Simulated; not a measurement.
## GeAs (layers cut from the bulk crystal): G0W0 under other settings

Aim: change settings of a G0W0 run on GeAs (layers cut from the bulk crystal) and see what moves.

Method: G0W0 on PBE, plane waves, PAW; PAW set soft_1.

## Step 1: The starting structure

The cell holds 12 atoms: 6 As and 6 Ge. Cell: a = 3.777 Å, b = 11.104 Å, c = 33.400 Å, α = 90.0°, β = 90.0°, γ = 80.2°. It derives from GeAs. Vacuum lies along c.

The structure was relaxed with PBE-D3(BJ). The runs that relaxed it are not among those shown. The Coulomb interaction is cut off across the vacuum.

## Step 2: The base run: 4×2×1 mesh, 439 empty bands, screening to 27 eV, PAW set soft_1 files

G0W0 replaces the xc potential by the self-energy, built once from these orbitals. Only a window of levels is corrected, while the sums run over the empty bands that the input names. This step takes PAW set soft_1 files.

The input, input.yaml:

```yaml
crystal:
  lattice:
    - [3.7769967019, 0.001465152, 0.0]
    - [1.8825768988, 10.9435206287, 0.0]
    - [0.0, 0.0, 33.4]
  atoms:
    - { symbol: As, position: [0.3377932752, 0.3240235495, 0.4238477676] }
    - { symbol: As, position: [0.6803630536, 0.6384978353, 0.4439138007] }
    - { symbol: As, position: [0.9953920771, 0.0086120656, 0.4461584969] }
    - { symbol: Ge, position: [0.7899995234, 0.4194309707, 0.4596190382] }
    - { symbol: Ge, position: [0.4295426329, 0.1405492731, 0.4664212693] }
    - { symbol: Ge, position: [0.1626127638, 0.6742427213, 0.4903504777] }
    - { symbol: Ge, position: [0.0547098829, 0.8904017854, 0.5096495223] }
    - { symbol: Ge, position: [0.7877800137, 0.4240952335, 0.5335787307] }
    - { symbol: Ge, position: [0.4273231233, 0.145213536, 0.5403809618] }
    - { symbol: As, position: [0.2219305696, 0.556032441, 0.5538415031] }
    - { symbol: As, position: [0.5369595931, 0.9261466714, 0.5560861993] }
    - { symbol: As, position: [0.8795293714, 0.2406209572, 0.5761522324] }
  periodic: [true, true, false]
kpoints:
  mp_grid: { grid: [4, 2, 1] }
hamiltonian:
  xc: pbe
  pseudopotentials: { kind: paw, paw: { folder: soft_1 } }
scf:
  occupations: { method: fixed }
gw:
  n_empty_bands: 439
  ecut_chi: 27.0
  qp_bands: [v4, c4]
  qp_kpoints: band_edges
  screening: { model: contour_deformation }
```

Command:

```
$ dft run input.yaml --threads 4 --pin off --max-ram 17510MiB --backend cpu --events-out ev --progress --plain --runs-dir out
```

Numbers of over 12 decimals in the logs are rounded to 6 here.

The program printed:

```text
Engine: dft, x86_64-unknown-linux-gnu
Pseudopotentials: kind: paw
Pseudopotential: As, paw, valence charge 15, recommended cutoff 420 eV (normal), soft_1/As.paw
Pseudopotential: Ge, paw, valence charge 14, recommended cutoff 420 eV (normal), soft_1/Ge.paw
Functional definition: PBE
  parameter kappa = 0.804
  parameter beta = 0.066725
  exchange = pbe_x(kappa = kappa, mu = beta*pi^2/3)
  correlation = pbe_c(beta = beta)
Crystal: 12 atoms, lattice volume = 1380.451 Å³
Basis set: ecut = 420 eV, 27097 PW (Γ)
Bands: 105, of which v1, the nominal top of the filled ones, is band 87 counted from 1 (86 counted from 0)
Symmetry: 2 space group operations
Space group: P-1 (ITA 2), of the structure as read, at distance tolerance 1.1e-4 Å
k-points: 6 of 8
Non-local potential: As, projectors of the file, l = 0: 2, l = 1: 2, l = 2: 3, l = 3: 1
Non-local potential: Ge, projectors of the file, l = 0: 2, l = 1: 2, l = 2: 3, l = 3: 1
PAW form: soft (Blöchl's): semilocal exchange-correlation on the pseudo side does not see the compensation charge
PAW one-centre angular grid: As, 590 points (default); XC on 64 Gauss nodes
PAW one-centre angular grid: Ge, 590 points (default); XC on 64 Gauss nodes
Initial density: superposition of atomic densities (neutral atoms: chi_scale 0, normalization atom)
Initial wavefunctions: pseudopotential atomic-orbital guess
Functional: x = pbe(κ = 0.804, μ = 0.219515), c = pbe(β = 0.066725)
iter 1 solved again at ethr=1.56e-3 eV; its pass at ethr=3.10e-3 eV (dr2=2.72e0 eV) is discarded
SCF iter   1: F=—  HF=-54907.418670 eV  |F-HF|=—  |Δ(HF+E_count)|=         —  Δρ=1.45e-2  dr2=2.72e0  ethr=1.56e-3  ⟨swp⟩=1.3  Hψ=2904  notcnv=0  defer=76
preconditioner: auto → Resta (q_TF=auto, 1.932 Å⁻¹)  ε∞=1.7  [insulator: Δε(μ)=1.508 eV  Ē_g=9.107 eV  n_scr=166 (ndim 8)  ℏωp=7.3 eV  f_vac=0.759  ε∞_Penn≈1.7  vacuum switching on, ρ_ref=6.0e-3 e/Å³]
SCF iter   2: F=—  HF=-54907.049246 eV  |F-HF|=—  |Δ(HF+E_count)|=   3.69e-1  Δρ=7.60e-3  dr2=6.15e-1  ethr=1.56e-3  ⟨swp⟩=3.0  Hψ=777  notcnv=0  defer=94
SCF iter   3: F=—  HF=-54907.099654 eV  |F-HF|=—  |Δ(HF+E_count)|=   5.04e-2  Δρ=2.62e-3  dr2=6.26e-1  ethr=3.54e-4  ⟨swp⟩=4.3  Hψ=854  notcnv=0  defer=96
SCF iter   4: F=—  HF=-54906.997014 eV  |F-HF|=—  |Δ(HF+E_count)|=   1.03e-1  Δρ=7.72e-4  dr2=2.98e-2  ethr=3.54e-4  ⟨swp⟩=3.8  Hψ=874  notcnv=0  defer=94
SCF iter   5: F=—  HF=-54906.992993 eV  |F-HF|=—  |Δ(HF+E_count)|=   4.02e-3  Δρ=3.38e-4  dr2=2.03e-3  ethr=1.71e-5  ⟨swp⟩=3.8  Hψ=853  notcnv=0  defer=96
SCF iter   6: F=—  HF=-54906.993553 eV  |F-HF|=—  |Δ(HF+E_count)|=   5.60e-4  Δρ=1.81e-4  dr2=5.64e-4  ethr=1.17e-6  ⟨swp⟩=3.0  Hψ=844  notcnv=0  defer=96
[...]
E_nonlocal   = -1052.050212
  E_hartree    = 223846.352367
  E_xc         = -848.679893
  E_vxc        = -827.717583  (∫ρ·V_xc dr)
  E_paw        = -24160.573378  (= ΣΔE_a)
  E_vpaw       = -2422.605352  (= ΣTr[D̂ρ^β])
  E_aug_tail   = 0.000049  (compensation charges beyond the density's cutoff)
  E_ewald      = 195416.276913
  E_smearing   = -0.000000  (= −TS)
  E_closure    = -0.000000  (closes the sum)
  Σ components = -54906.993803   (vs F -54906.993803, Δ=0.00e0)
--- Band table (eV; the first three rows and the last of 6) ---
  k-point 0: bands = [... 83 lower, -5.7212, -5.6452, -5.5287, -5.4528, -3.6515, -3.6372, -3.4106, -3.0907, ... 14 higher]
  k-point 1: bands = [... 83 lower, -5.6307, -5.4688, -5.3536, -5.1297, -3.6146, -3.5631, -3.3717, -3.0771, ... 14 higher]
  k-point 2: bands = [... 83 lower, -6.2962, -6.1464, -5.9820, -5.7218, -3.0666, -2.8707, -2.7972, -2.5325, ... 14 higher]
  k-point 5: bands = [... 83 lower, -6.6243, -6.5569, -6.1507, -6.1113, -3.5587, -3.3321, -3.2630, -2.6380, ... 14 higher]
  ° read free of the cell's end (the report's vacuum.weakly_bound_levels)
--- G₀W₀: contour deformation, 6 samples at zero and on the imaginary axis and 1 off it, 8 q-points, 439 empty bands' worth ---
  eigenvalues of the whole cell's RPA ε∞ on this k-mesh (on a slab, of 1 + 4πα/V) = 1.1874, 3.8138, 5.0288; static W/v taken at q = 0 is 0.449309
  gw.qp_kpoints: band_edges: 5 of 6 stored k-points solved, in 1 pass; an edge of the gap read off the rows below is read off those points alone
    valence top: of the k-points left out ik 2 came nearest to being solved in a further pass, in band 87 (counted from 1, as in the quasiparticle table): it holds the edge there only if its correction is more favourable than any solved in that band by at least 0.592 eV; those differ by 0.157 eV
    conduction bottom: of the k-points left out ik 2 came nearest to being solved in a further pass, in band 88 (counted from 1, as in the quasiparticle table): it holds the edge there only if its correction is more favourable than any solved in that band by at least 0.549 eV; those differ by 0.147 eV
    ik  band        ε_KS         Σx   Σc(E_QP)       V_xc       Z   E_QP_lin       E_QP  E_QP is
     0    84     -5.7212   -16.1063     1.8515   -14.3006  0.7361    -5.6754    -5.6753  root
     0    85     -5.6452   -16.1743     1.8015   -14.4229  0.7368    -5.5951    -5.5950  root
     0    86     -5.5287   -16.1620     1.8106   -14.4166  0.7383    -5.4636    -5.4635  root
     0    87     -5.4528   -14.4869     1.4979   -12.9534  0.7368    -5.4885    -5.4885  root
     0    88     -3.6515    -9.1914    -2.9845   -12.9482  0.7558    -2.8585    -2.8791  root
     0    89     -3.6372    -8.2934    -2.9585   -11.8986  0.7520    -2.9766    -2.9904  root
     0    90     -3.4106    -9.4715    -2.8978   -13.1738  0.7444    -2.5815    -2.6060  root
     0    91     -3.0907    -8.4200    -3.1269   -12.2482  0.7477    -2.3712    -2.3895  root
[...]
5    88     -3.5587    -9.0336    -2.8547   -12.6200  0.7492    -2.8084    -2.8270  root
     5    89     -3.3321    -9.3009    -2.9089   -12.9765  0.7497    -2.5448    -2.5654  root
     5    90     -3.2630    -8.8870    -2.9673   -12.6101  0.7454    -2.4859    -2.5073  root
     5    91     -2.6380    -7.7110    -3.1617   -11.4459  0.7483    -2.0529    -2.0647  root
[key lines of the parts left out:]
SCF converged after 11 iterations
Free energy (F): -54906.993803 eV
Fermi energy:    -5.129690 eV
```

Elapsed: 5.3 min, on 4 threads of Intel Xeon Platinum 8488C (Sapphire Rapids), shared host; peak memory 9.3 GiB.

Reading the cycles: dr2 is the Hartree energy of the density residual (eV), the measure of convergence; HF is the Harris–Foulkes estimate of the energy, which meets the free energy F at convergence.

Numbers from this step:

```yaml
bands_summed: 526
plane_waves_in_the_screening_matrix: 453
q_points_in_the_mesh: 8
g0w0_gap_on_the_mesh: 2.038 eV
k_of_the_valence_top: 0, -0.5, 0
k_of_the_conduction_bottom: 0, 0, 0
starting_gap_on_the_mesh: 1.478 eV
z_at_the_valence_top: 0.7464
z_at_the_conduction_bottom: 0.7520
least_direct_g0w0_gap_on_the_computed_points: 2.175 eV
```

The gap on the mesh goes from 1.48 eV to 2.04 eV, a correction of +0.56 eV. Between the two edge states, bare exchange in place of the xc potential would open the gap by 4.92 eV, and correlation takes back 4.38 eV.

## Step 3: Variant: frequency model

Edit input.yaml of step 2 so:

```diff
@@ -31,2 +31,2 @@
   qp_kpoints: band_edges
-  screening: { model: contour_deformation }
+  screening: { model: godby_needs }
```

The program printed:

```text
Engine: dft, x86_64-unknown-linux-gnu
Pseudopotentials: kind: paw
Pseudopotential: As, paw, valence charge 15, recommended cutoff 420 eV (normal), soft_1/As.paw
Pseudopotential: Ge, paw, valence charge 14, recommended cutoff 420 eV (normal), soft_1/Ge.paw
Functional definition: PBE
  parameter kappa = 0.804
  parameter beta = 0.066725
  exchange = pbe_x(kappa = kappa, mu = beta*pi^2/3)
  correlation = pbe_c(beta = beta)
Crystal: 12 atoms, lattice volume = 1380.451 Å³
Basis set: ecut = 420 eV, 27097 PW (Γ)
Bands: 105, of which v1, the nominal top of the filled ones, is band 87 counted from 1 (86 counted from 0)
Symmetry: 2 space group operations
Space group: P-1 (ITA 2), of the structure as read, at distance tolerance 1.1e-4 Å
k-points: 6 of 8
Non-local potential: As, projectors of the file, l = 0: 2, l = 1: 2, l = 2: 3, l = 3: 1
Non-local potential: Ge, projectors of the file, l = 0: 2, l = 1: 2, l = 2: 3, l = 3: 1
PAW form: soft (Blöchl's): semilocal exchange-correlation on the pseudo side does not see the compensation charge
PAW one-centre angular grid: As, 590 points (default); XC on 64 Gauss nodes
PAW one-centre angular grid: Ge, 590 points (default); XC on 64 Gauss nodes
Initial density: superposition of atomic densities (neutral atoms: chi_scale 0, normalization atom)
Initial wavefunctions: pseudopotential atomic-orbital guess
Functional: x = pbe(κ = 0.804, μ = 0.219515), c = pbe(β = 0.066725)
iter 1 solved again at ethr=1.56e-3 eV; its pass at ethr=3.10e-3 eV (dr2=2.72e0 eV) is discarded
[...]
SCF converged after 11 iterations
Free energy (F): -54906.993803 eV
Harris-Foulkes:  -54906.993803 eV  (|F-HF|=1.16e-8)
Internal energy: -54906.993803 eV  (E = F + TS)
E sigma→0 (E₀):  -54906.993803 eV
Fermi energy:    -5.129690 eV
--- Per-component energies (eV) ---
  E_band       = -4717.978844
  E_kinetic    = 1135.140287
  E_local      = -449243.459936  (includes V_loc(G=0)·N_el)
  E_nonlocal   = -1052.050212
  E_hartree    = 223846.352367
  E_xc         = -848.679893
  E_vxc        = -827.717583  (∫ρ·V_xc dr)
  E_paw        = -24160.573378  (= ΣΔE_a)
  E_vpaw       = -2422.605352  (= ΣTr[D̂ρ^β])
  E_aug_tail   = 0.000049  (compensation charges beyond the density's cutoff)
  E_ewald      = 195416.276913
  E_smearing   = -0.000000  (= −TS)
  E_closure    = -0.000000  (closes the sum)
  Σ components = -54906.993803   (vs F -54906.993803, Δ=0.00e0)
--- Band table (eV; the first three rows and the last of 6) ---
  k-point 0: bands = [... 83 lower, -5.7212, -5.6452, -5.5287, -5.4528, -3.6515, -3.6372, -3.4106, -3.0907, ... 14 higher]
  k-point 1: bands = [... 83 lower, -5.6307, -5.4688, -5.3536, -5.1297, -3.6146, -3.5631, -3.3717, -3.0771, ... 14 higher]
  k-point 2: bands = [... 83 lower, -6.2962, -6.1464, -5.9820, -5.7218, -3.0666, -2.8707, -2.7972, -2.5325, ... 14 higher]
  k-point 5: bands = [... 83 lower, -6.6243, -6.5569, -6.1507, -6.1113, -3.5587, -3.3321, -3.2630, -2.6380, ... 14 higher]
  ° read free of the cell's end (the report's vacuum.weakly_bound_levels)
Error: SIGTERM received: cancelled by the caller after 3 completed screening wavevectors, in an analysis behind the self-consistent cycle: that cycle's result was reported, and what else the deck asks for behind it is given out only as far as it was finished by then, or is formed of that: a new run makes the rest, from the state that this one saved, where it saved one
```

Run time: 4.3 min. Hardware: 4 threads; peak memory 9.3 GiB.

Against the base:

```tsv
setting	base	variant
frequency model	contour deformation	plasmon pole
```

The run was cut off at the time limit after its SCF cycle had converged; no result of it is taken.

The program's message: “Error: SIGTERM received: cancelled by the caller after 3 completed screening wavevectors, in an analysis behind the self-consistent cycle: that cycle's result was reported, and what else the deck asks …”

## Step 4: Results

```json
{
  "base": "2.04 eV, 5.3 min",
  "frequency model": "timeout, 4.3 min"
}
```

**Reading.** Frequency model: the run ended as timeout. All runs here use a coarse mesh and modest cutoffs; they test settings and are not final values. Mesh or cutoff lie under what a gap needs, so these runs test behaviour and cost; their gaps are not to be quoted. The mesh in the plane is coarse for a sheet; gap and any exciton binding can still move on denser ones. The many-body steps are scalar-relativistic: spin-orbit coupling is not in them.

[Paths, hosts, dates, memory and timing lines, banners, echoed tables and standing remarks are left out of the program output.]

[Logs are printed without paths, hosts, clocks, repeated set-up lines and the standing remarks that a program may print on its own settings, such as how far it seeks lower states.]

[Runs of the session that timed out or met a known fault of the program may be left out.]

[Cells called generated may have been cut or substituted from an entry of the Crystallography Open Database or the Materials Project.]

[Hosts, paths, dates, database ids (printed as entryN), source tags and the programs' standing remarks are cut or masked in the printed files.]
